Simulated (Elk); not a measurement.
# MnAs: parallel, opposed and spinless runs

Wanted: the moments of MnAs and the energy of each order that was tried.

Main program and level: Elk 11.2.3 (patched build); PBE; all-electron APW+lo, Dirac cores, scalar-relativistic bands.

**Measured values to reproduce.**

For MnAs, hexagonal NiAs-type (stoichiometric single crystal from earlier work, 0 K), “Tunable Second-Order Structural Transition in As-Deficient MnAs” (2024, arxiv:2408.07781) quotes earlier work: moment (saturation moment per Mn at 0 K, earlier single crystal) 3.4 ± 0.03 μB [literature value quoted from ref. [15]; 0 K value is necessarily extrapolated].

Most raw output is cut from this account.

The database entry behind the starting cell differs from later determinations by our own check (0.1 to 0.3 % short, probably kX units), so it need not match the best structure at ambient conditions.

### Step 1. Set-up

Symmetry: P6_3/mmc, No. 194, hexagonal system. Conventional cell: a = 3.710 Å, b = 3.710 Å, c = 5.691 Å, α = 90.00°, β = 90.00°, γ = 120.00°. Mn has 6 As at 2.57 Å and 2 Mn at 2.85 Å nearest. Nearest to As lie 6 Mn at 2.57 Å. Farther neighbours are not listed.

### Step 2. Start 1: ferro ++

Parallel moments need no larger cell; this start tests for a ferromagnetic state only.

The last three numbers of an atom's line are a seed field in its sphere. It points against the wanted moment and shrinks by the factor reducebf each loop.

Input file elk.in:

```
tasks
  0

xctype
  20

rgkmax
  7.0

nempty
  12

swidth
  0.001837

reducebf
  0.5

epsengy
  1e-05

maxscl
  100

lmaxi
  3

spinpol
  .true.

sppath
  './'

avec
  7.01088392236 0.00000000000 0.00000000000
  -3.50544196118 6.07160357967 0.00000000000
  0.00000000000 0.00000000000 10.75443137525

atoms
  2
  'Mn.in'
  2
  0.0000000000 0.0000000000 0.0000000000   0.000000 0.000000 -0.175000
  0.0000000000 0.0000000000 0.5000000000   0.000000 0.000000 -0.175000
  'As.in'
  2
  0.3333333333 0.6666666667 0.2500000000   0.000000 0.000000 0.000000
  0.6666666667 0.3333333333 0.7500000000   0.000000 0.000000 0.000000

ngridk
  10 10 6
```

On the command line:

```console
$ OMP_NUM_THREADS=4 elk
```

Wall time 4.1 min (4 threads of Arm Neoverse V2, shared host); peak memory 0.53 GiB.

Spin moment in the muffin-tin sphere by atom:

```csv
atom,spin moment in the muffin-tin sphere (μB)
Mn1,3.21
Mn2,3.21
As3,-0.15
As4,-0.15
```

Numbers from this step:

* density of states at the Fermi level: 2.963 states/eV/cell
* moment between the spheres: 0.1281 μB
* magnetization: 6.251 μB
* final state: ferromagnetic

After 20 cycles the largest moment stands at 3.21 μB.

### Step 3. Run 2 (antiferro +-)

Reversing part of the moments tests the sign of the couplings between them.

elk.in, as its differences from that of step 2:

```diff
@@ -43,3 +43,3 @@
   0.0000000000 0.0000000000 0.0000000000   0.000000 0.000000 -0.175000
-  0.0000000000 0.0000000000 0.5000000000   0.000000 0.000000 -0.175000
+  0.0000000000 0.0000000000 0.5000000000   0.000000 0.000000 0.175000
   'As.in'
```

On the command line:

```console
$ OMP_NUM_THREADS=4 elk
```

Elapsed: 4.1 min, on 4 threads; peak memory 0.53 GiB.

Spin moment in the muffin-tin sphere by atom:

```csv
atom,spin moment in the muffin-tin sphere (μB)
Mn1,3.05
Mn2,-3.05
As3,0.00
As4,0.00
```

Read from the output:

- density of states at the Fermi level: 3.927 states/eV/cell
- moment between the spheres: 0 μB
- magnetization: 0 μB
- final state: antiferromagnetic

It lies 63.0 meV a seeded atom over the first start, and its largest moment is 3.05 μB against 3.21 μB.

### Step 4. Order 3, typed as no spin polarisation

This run holds no moments, which gives a state to set the others against.

elk.in, as its differences from that of step 3:

```diff
@@ -15,5 +15,2 @@
 
-reducebf
-  0.5
-
 epsengy
@@ -26,5 +23,2 @@
   3
-
-spinpol
-  .true.
 
@@ -42,4 +36,4 @@
   2
-  0.0000000000 0.0000000000 0.0000000000   0.000000 0.000000 -0.175000
-  0.0000000000 0.0000000000 0.5000000000   0.000000 0.000000 0.175000
+  0.0000000000 0.0000000000 0.0000000000   0.000000 0.000000 0.000000
+  0.0000000000 0.0000000000 0.5000000000   0.000000 0.000000 0.000000
   'As.in'
```

On the command line:

```console
$ OMP_NUM_THREADS=4 elk
```

The job ended after 24 s (4 threads; peak memory 0.17 GiB; 92 s of CPU time).

Numbers from this step:

```yaml
density_of_states_at_the_fermi_level: 11.07 states/eV/cell
final_state: non-magnetic (no spin polarisation)
```

It lies 775 meV a seeded atom over the first start.

### Step 5. Ranking

These are free energies at a smearing of 0.05 eV, so its entropy term is in the differences. They are divided by the number of seeded atoms, so that cells of unlike size compare.

Orders:

```csv
start,final state,typed order kept,energy over the lowest (meV a seeded atom),largest sphere moment (μB),net moment (μB a primitive cell),DOS at the Fermi level (states/eV a primitive cell),mesh matched,CPU time (s)
ferro ++,ferromagnetic,yes,0,3.207,6.251,2.963,yes,972.8
antiferro +-,antiferromagnetic,yes,62.98,3.051,0,3.927,yes,980
no spin polarisation,non-magnetic,-,774.9,0,0,11.07,yes,92
```

### Step 6. Results

- lowest state found: ferromagnetic (typed ferro ++)
- largest site moment: 3.21 μB
- next state: antiferromagnetic, 63.0 meV a seeded atom higher
- energy gained by spin polarisation: 775 meV a seeded atom

The lowest state found is ferromagnetic, reached from the start ferro ++, with moments up to 3.21 μB. The next state costs 63 meV a seeded atom. Forming the largest moments gains far more than ordering them, so they should outlast the ordering temperature. This is the lowest of 3 finished starts, no proof of the ground state. A measured saturation moment is set beside the cell's net spin moment, without the orbital part, divided by the number of magnetic atoms.

Computed beside measured:

| quantity | measured | PBE |
| --- | --- | --- |
| moment (Mn) (μB) | 3.4 | 3.13 (-8.1 %) |

Measured values from arxiv:2408.07781 (2024).

**Verdict.** The moment is off by -8.1 %. No cell relaxation is part of this session.

[Logs and program files are shortened in this print: banners, set-up blocks, solver, clock and traceback lines can be left out without a mark of their own.]

[Logs are printed without paths, hosts, clocks, repeated set-up lines and the standing remarks that a program may print on its own settings, such as how far it seeks lower states.]

[Hosts, paths, dates, database ids (printed as entryN), source tags and the programs' standing remarks are cut or masked in the printed files.]

[Where a cell is said to come from a database of computed structures, the database is the Materials Project.]
